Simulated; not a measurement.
## Na_i (void) in LiF (Fm-3m): charge-transition levels and formation energies

Wanted: the transition levels of a interstitial in LiF (Fm-3m), from a cell of 54 host atoms with 1 Na put in.

Calculated with an electronic-structure code; place-levels on PBEsol runs: charge-transition levels and formation energies with image-charge correction and potential alignment at the atomic sites; PAW set soft_1.

### Step 1. Starting point

The cell holds 55 atoms: 27 Li, 27 F and 1 Na. Its edges and angles: a = 8.499 Å, b = 8.499 Å, c = 8.499 Å, α = 60.0°, β = 60.0°, γ = 60.0°. It derives from LiF (space group Fm-3m). Nearest the centre at fractional (0.083, 0.750, 0.750): Na55 at 0.00 Å, Li17 at 1.73 Å, F54 at 1.73 Å, F16 at 1.73 Å, F12 at 1.73 Å, Li5 at 1.73 Å, Li13 at 1.73 Å, Li35 at 1.73 Å.

The host's dielectric constants go in as inputs: 2.09 for the electrons alone, 9.46 with the ions, from a response run on this crystal (DFPT, PBEsol) at that run's own cell.

The cell's shortest repeat is 8.5 Å.

### Step 2. What was run first

A transition level is the Fermi level at which two charge states cost the same, so each charge needs its own total energy, at its own relaxed structure.

Each atom starts 0.05 Å or so off its site in a random direction: a symmetric start keeps its symmetry, and would miss off-centre moves and Jahn–Teller distortions. Forces are taken at one point at (¼, ¼, ¼). The cell holds 1 electron fewer than the neutral one, with a uniform background that keeps it neutral on the whole.

The sampling was tested on the host first: at the k-points planned (1x1x1 shifted 0.25 0.25 0.25) its energy lies 0.006 eV an atom from the dense-mesh value, under the bound of 0.02 eV set for this test; that bounds the host's error, not the defect's.

One of the inputs; charge, spin and start change from state to state.

File qp1.relax/input.yaml:

```yaml
crystal:
  lattice:
    - [0.0, 6.00988155, 6.00988155]
    - [6.00988155, 0.0, 6.00988155]
    - [6.00988155, 6.00988155, 0.0]
  atoms:
    - { symbol: Li, position: [0.0, 0.0, 0.0] }
    - { symbol: F, position: [0.16666667, 0.16666667, 0.16666667] }
    - { symbol: Li, position: [0.0, 0.0, 0.33333333] }
[... 1 atom line left out ...]
    - { symbol: Li, position: [0.0, 0.0, 0.66666667] }
[... 1 atom line left out ...]
    - { symbol: Li, position: [0.0, 0.33333333, 0.0] }
[... 2 atom lines left out ...]
    - { symbol: F, position: [0.16666667, 0.5, 0.5] }
[... 1 atom line left out ...]
    - { symbol: F, position: [0.16666667, 0.5, 0.83333333] }
    - { symbol: Li, position: [0.0, 0.66666667, 0.0] }
[... 2 atom lines left out ...]
    - { symbol: F, position: [0.16666667, 0.83333333, 0.5] }
    - { symbol: Li, position: [0.0, 0.66666667, 0.66666667] }
    - { symbol: F, position: [0.16666667, 0.83333333, 0.83333333] }
[... 10 atom lines left out ...]
    - { symbol: Li, position: [0.33333333, 0.33333333, 0.66666667] }
[... 5 atom lines left out ...]
    - { symbol: Li, position: [0.33333333, 0.66666667, 0.66666667] }
[... 1 atom line left out ...]
    - { symbol: Li, position: [0.66666667, 0.0, 0.0] }
[... 2 atom lines left out ...]
    - { symbol: F, position: [0.83333333, 0.16666667, 0.5] }
    - { symbol: Li, position: [0.66666667, 0.0, 0.66666667] }
[... 2 atom lines left out ...]
    - { symbol: F, position: [0.83333333, 0.5, 0.16666667] }
[... 3 atom lines left out ...]
    - { symbol: F, position: [0.83333333, 0.5, 0.83333333] }
    - { symbol: Li, position: [0.66666667, 0.66666667, 0.0] }
[... 2 atom lines left out ...]
    - { symbol: F, position: [0.83333333, 0.83333333, 0.5] }
[... 1 atom line left out ...]
    - { symbol: F, position: [0.83333333, 0.83333333, 0.83333333] }
    - { symbol: Na, position: [0.083333, 0.75, 0.75] }
  host:
    repeats: [3, 3, 3]
    atoms:
      - { symbol: Li, position: [0.0, 0.0, 0.0] }
      - { symbol: F, position: [0.5, 0.5, 0.5] }
total_charge: 1
basis:
  ecutwfc: 420
  xc_grid: 2
hamiltonian:
  xc: pbesol
  pseudopotentials: { kind: paw, paw: { folder: soft_1 }, xc_functional: pbe }
kpoints:
  mp_grid: { grid: [1, 1, 1], shift: [0.25, 0.25, 0.25] }
scf:
  occupations: { method: fixed }
  max_iter: 60
output:
  forces: true
  charged_corrections:
    epsilon: 2.09
    static_epsilon: 9.46
    defect_position: [0.083333, 0.75, 0.75]
relax:
  f_tol: 0.02
  max_steps: 80
  random_displacement: { amplitude: 0.05, seed: 2175 }
checkpoint:
  write: "../qp1.relax.run"
  compress: false
  write_wavefunctions: true
  write_every: 100000
```

Command:

```console
$ dft run input.yaml --threads 4 --pin off --max-ram 7536MiB --backend cpu --events-out ev --progress --plain --runs-dir out
```

The relaxed structure is kept and the sampling changed to a 2×2×2 shifted mesh.

The run of this state that the levels use, under PBEsol:

File qp1.point/input.yaml:

```yaml
crystal:
  checkpoint: "../qp1.relax.run"
  host: checkpoint
total_charge: 1
basis:
  ecutwfc: 420
  xc_grid: 2
hamiltonian:
  xc: pbesol
  pseudopotentials: { kind: paw, paw: { folder: soft_1 }, xc_functional: pbe }
kpoints:
  mp_grid: { grid: [2, 2, 2], shift: [0.5, 0.5, 0.5] }
scf:
  occupations: { method: fermi_dirac, width: 0.01 }
  max_iter: 60
output:
  forces: true
  eigenvalues: true
  charged_corrections:
    epsilon: 2.09
    static_epsilon: 9.46
    defect_position: [0.083333, 0.75, 0.75]
  eigenstates: { localisation: true }
  populations: true
  band_densities: [{ bands: [v1, v1] }, { bands: [c1, c1] }]
  write_density: true
  write_potential: true
  volumetric_format: npy
  elf: true
checkpoint:
  read: "../qp1.relax.run"
  write: "../qp1.point.run"
  compress: false
  write_wavefunctions: false
  write_every: 100000
```

Relaxations under PBEsol at one point at (¼, ¼, ¼); times on 4 threads of Arm Neoverse V1, shared host:

| charge | moment (μB) | occupations | outcome | steps | largest displacement against the far atoms (Å) | time |
| --- | --- | --- | --- | --- | --- | --- |
| 0 | 1 | fixed | converged | 17 | 1.93 | 2.4 min |
| +1 | 0 | fixed | converged | 6 | 0.51 | 26 s |

Single points under PBEsol at a 2×2×2 shifted mesh; times on 4 threads of Arm Neoverse V1, shared host:

| charge | moment (μB) | occupations | outcome | time |
| --- | --- | --- | --- | --- |
| 0 | 1 | fermi-dirac | converged | 80 s |
| +1 | 0 | fermi-dirac | converged | 34 s |

Distances (Å) from Na55 to the nearest atoms after relaxation with PBEsol:

| charge | moment (μB) | 1. | 2. | 3. | 4. | 5. | 6. |
| --- | --- | --- | --- | --- | --- | --- | --- |
| 0 | 1 | F 2.08 | F 2.08 | F 2.08 | Li 2.15 | F 2.24 | F 2.24 |
| +1 | 0 | F 1.96 | F 1.96 | F 1.96 | F 1.97 | Li 2.21 | Li 2.22 |

### Step 3. place-levels, PBEsol

A charged cell interacts with its images and the background, and its potential has another zero than the host's. place-levels removes the first by a point-charge model, screened by the static dielectric constant since the ions have relaxed around the charge, and the second by comparing potentials at atoms far from the defect.

The host is a run of the defect-free crystal in the same cutoffs, grids and k-points, so that basis and sampling errors cancel in part in the differences. The host is run in a cell of 2 atoms on a matching mesh. Its band edges are searched through the zone by a band path, so the gap is smaller than, or equal to, that on the mesh. Chemical potentials are energies per atom of Na (bcc), run with the same functional and cutoff.

File levels.point.yaml:

```yaml
host:
  run: host.point.run
states: [q0_M1.point.run, qp1.point.run]
geometry_from:
  q0_M1.point.run: q0_M1.relax.run
  qp1.point.run: qp1.relax.run
chemical_potentials:
  Na:
    energy: -1475.868459
    dataset: <sha256 of the dataset>
epsilon: 2.09
static_epsilon: 9.46
vertical:
  - { from: qp1.point.run, to: qp1.point_neutral.run }
```

Command:

```console
$ dft place-levels levels.point.yaml -- --threads 4 --pin off --max-ram 7536MiB
```

Numbers of over 12 decimals in the logs are rounded to 6 here.

The program printed:

```text
[... repeated set-up lines and file paths are left out, and long positions are rounded to six places ...]
(+1/0) 7.825 eV above the valence edge, 1.232 eV under the conduction edge
formation energy of charge +1: -1.392 eV with the Fermi level at the valence edge
formation energy of charge 0: +6.433 eV with the Fermi level at the valence edge
vertical +1 to 0: no energy, since no alignment is typed
  the change from vertical[0].from (qp1.point.run) to vertical[0].to (qp1.point_neutral.run): by its potential at epsilon 2.09 it stands at 0.075 0.753 0.741, with an rms radius of about 2.4 Å (1.4 1.4 1.4 Å across the planes of the cell's vectors); [...]
  edges by pbesol, gap 9.057 eV; the host is sampled to repeats of 17.00 Å
  the defect's cells are sampled to repeats of 17.00 Å, like sampling
  charge +1: -28655.4115 eV with its correction of +0.624 eV, at epsilon 9.46, aligned at sites: +0.3339 eV, mean over 22 atomic sites at or beyond 4.25 Å from the defect at [0.0833, 0.7500, 0.7500], with +0.000000 for the charge's moments and without [...]
  charge 0: +0.000 eV for its dipole among its images, +0.000 omitted
  of states[1] (qp1.point.run): it parts from the run at its places by a charge that spreads by about 1.4 Å along one vector (1.2 Å or more is wide), by its potential at epsilon 2.09, taken for that of held ions (one typed too small widens it), where the cell [...]
  of states[0] (q0_M1.point.run): its alignment with the host at atomic sites is doubtful: a part of the defect, Li at [0.9079, 0.2717, 0.5768], stands 3.62 Å off the defect's place or the host's site by it, at or past 2.53 Å (0.6 of the 4.25 Å from which on [...]
  of vertical[0].from (qp1.point.run): it parts from the run at its places by a charge that spreads by about 1.4 Å along one vector (1.2 Å or more is wide), by its potential at epsilon 2.09, taken for that of held ions (one typed too small widens it), where [...]
  of vertical[0].to (qp1.point_neutral.run): its moments are held at its close (magnetization.spin_locking), by a field of 0.032 eV a Bohr magneton, and its energy and levels are of the state that this holds: a run that lets them go can end lower
```

It took 0.21 s on 4 threads of Arm Neoverse V1, shared host.

Levels between the charges placed, in eV above the valence top:

|  | gap (eV) | (+1/0) |
| --- | --- | --- |
| PBEsol | 9.06 | 7.83 |

Corrections by state:

| charge | moment (μB) | image terms and alignment (eV) | band filling (eV) | ε used | over the lowest of its charge, as the program ranks them, band filling apart (eV) |
| --- | --- | --- | --- | --- | --- |
| +1 | 0.0 | 0.624 | - | 9.46 | 0.000 |
| 0 | 1.0 | 0.000 | - | - | 0.000 |

The charged structures listed were also run neutral, and place-levels reads from each pair, by the potential or the spins, how wide the charge is by which they differ; that can be the carrier of either run.

| charge | rms radius (Å) | spread where it is widest against the cell (Å) | wide from (Å) | reading |
| --- | --- | --- | --- | --- |
| +1 | 2.4 | 1.41 | 1.20 | wide |

The neutral runs of these pairs need not share the spin of the lowest neutral state, and very wide values only mean spread over the cell.

From the program's caveats on the states, each cut to its opening words:

- charge +1: it parts from the run at its places by a charge that spreads by about 1.4 Å along one vector (1.2 Å or more is wide), by its potential at epsilon 2.09, taken [...]
- charge 0 (1 μB): its alignment with the host at atomic sites is doubtful: a part of the defect, Li at [0.9079, 0.2717, 0.5768], stands 3.62 Å off the defect's place or the [...]
- charge 0 (1 μB): its alignment with the host at atomic sites is doubtful: the mean over the far sites moves by -0.1188 eV from their farther parts to their nearer, more than [...]
- charge 0 (1 μB): its displacements don't fall off away from the defect: farther atoms stand 0.051 Å off the host's places
- charge 0 (1 μB): its moments are held at its close (magnetization.spin_locking), by a field of 0.104 eV a Bohr magneton, and its energy and levels are of the state that this [...]

The host's formation energy from the elements is -2.957 eV per atom; it sets how far the chemical potentials can move.

Limit set by the element alone; other compounds of these elements are not counted. Chemical potentials from the elements' reference states: F 0.00 eV, Li -5.91 eV, Na 0.00 eV. Formation energy by charge state (F-rich; gap 9.06 eV):

| charge | at valence top (eV) | at conduction bottom (eV) | correction included (eV) |
| --- | --- | --- | --- |
| +1 | -1.39 | 7.67 | 0.62 |
| 0 | 6.43 | 6.43 | 0.00 |

Fermi level (eV), lowest formation energy (eV) and a bar from the least value:
```
     0.00      -1.39 
     0.82      -0.57 ###
     1.65       0.25 ######
     2.47       1.08 #########
     3.29       1.90 #############
     4.11       2.72 ################
     4.94       3.55 ###################
     5.77       4.37 ######################
     6.59       5.20 #########################
     7.41       6.02 ############################
     8.23       6.43 ##############################
     9.06       6.43 ##############################
```

Limit set by the element alone; other compounds of these elements are not counted. Chemical potentials from the elements' reference states: Li 0.00 eV, F -5.91 eV, Na 0.00 eV. Formation energy by charge state (Li-rich; gap 9.06 eV):

| charge | at valence top (eV) | at conduction bottom (eV) | correction included (eV) |
| --- | --- | --- | --- |
| +1 | -1.39 | 7.67 | 0.62 |
| 0 | 6.43 | 6.43 | 0.00 |

```
Fermi level (eV)  lowest formation energy (eV)
            0.00                         -1.39
            0.82                         -0.57
            1.65                          0.25
            2.47                          1.08
            3.29                          1.90
            4.11                          2.72
            4.94                          3.55
            5.77                          4.37
            6.59                          5.20
            7.41                          6.02
            8.23                          6.43
            9.06                          6.43
```

### Step 4. The same at the relaxations' own k-points

The relaxations' own energies give the levels at their sampling, for comparison.

File levels.relax_mesh.yaml:

```yaml
host:
  run: host.relax.run
states: [q0_M1.relax.run, qp1.relax.run]
chemical_potentials:
  Na:
    energy: -1475.868459
    dataset: <sha256 of the dataset>
```

Command:

```console
$ dft place-levels levels.relax_mesh.yaml -- --threads 4 --pin off --max-ram 7536MiB
```

The program printed:

```text
(+1/0) 7.508 eV above the valence edge, 1.540 eV under the conduction edge
formation energy of charge +1: -1.395 eV with the Fermi level at the valence edge
formation energy of charge 0: +6.114 eV with the Fermi level at the valence edge
  edges by pbesol, gap 9.049 eV; the host is sampled to repeats of 8.50 Å
[... the lines on each state left out ...]
```

It took 0.09 s on 4 threads.

Levels between neighbouring charges, in eV above the valence top:

|  | gap (eV) | (+1/0) |
| --- | --- | --- |
| one point at (¼, ¼, ¼) | 9.05 | 7.51 |
| a 2×2×2 shifted mesh | 9.06 | 7.83 |

Going from one point at (¼, ¼, ¼) to a 2×2×2 shifted mesh moves the levels that carry no band-filling term by up to 0.32 eV and formation energies against the elements by up to 0.32 eV.

### Step 5. Results

| Item | Value |
| --- | --- |
| gap of the host | 9.06 eV (PBEsol) |
| level (plus 1/0) | 7.83 eV above the valence top |
| lowest of the charges placed, just above the valence top (0.02 eV) | +1 |
| lowest of the charges placed, just below the conduction bottom (0.02 eV) | 0 |
| lowest formation energy at mid-gap of the charges run, F-rich | 3.14 eV |
| lowest formation energy at mid-gap of the charges run, Li-rich | 3.14 eV |

Of the charges placed (0 and +1), the lowest changes at 7.83 eV (+1/0) above the valence top, in a gap of 9.06 eV. Charges above +1 and below 0 were not placed, so these runs say nothing of levels that involve them. States placed: +1 at 0 μB; 0 at 1 μB. Other spin states or structures, where not listed, weren't placed. At charge 0 the atom put in ends up to 1.5 Å from its starting place, so the name tells the start alone and the levels can join different sites. Na is taken at its element; compounds, which aren't counted here, bound the chemical potentials and would shift these formation energies. Going from one point at (¼, ¼, ¼) to a 2×2×2 shifted mesh moves the levels that carry no band-filling term by up to 0.32 eV and formation energies against the elements by up to 0.32 eV. The program doubts the alignment of potentials for at least one state, a sign that the cell is small. Limits: the images are only 8.5 Å apart; PBEsol makes the gap too small and tends to spread out bound carriers; where a gas molecule sets a chemical potential or the host's formation energy, its binding is uncorrected; force components of up to 0.15 eV/Å remain in a run at the final settings.

[Logs are printed without paths, hosts, clocks, repeated set-up lines and the standing remarks that a program may print on its own settings, such as how far it seeks lower states.]

[Hosts, paths, dates, database ids (printed as entryN), source tags and the programs' standing remarks are cut or masked in the printed files.]

[Where a table of states has a column of steps, it counts the stored structures, which are thinned; the runs took as many ionic steps or more.]

[A defect's name tells the site on which it was built; relaxed atoms can leave that site.]

[For some hosts the program warned that the k-mesh of the response run may be too coarse for force constants and the static dielectric constant; such warnings are not shown here.]
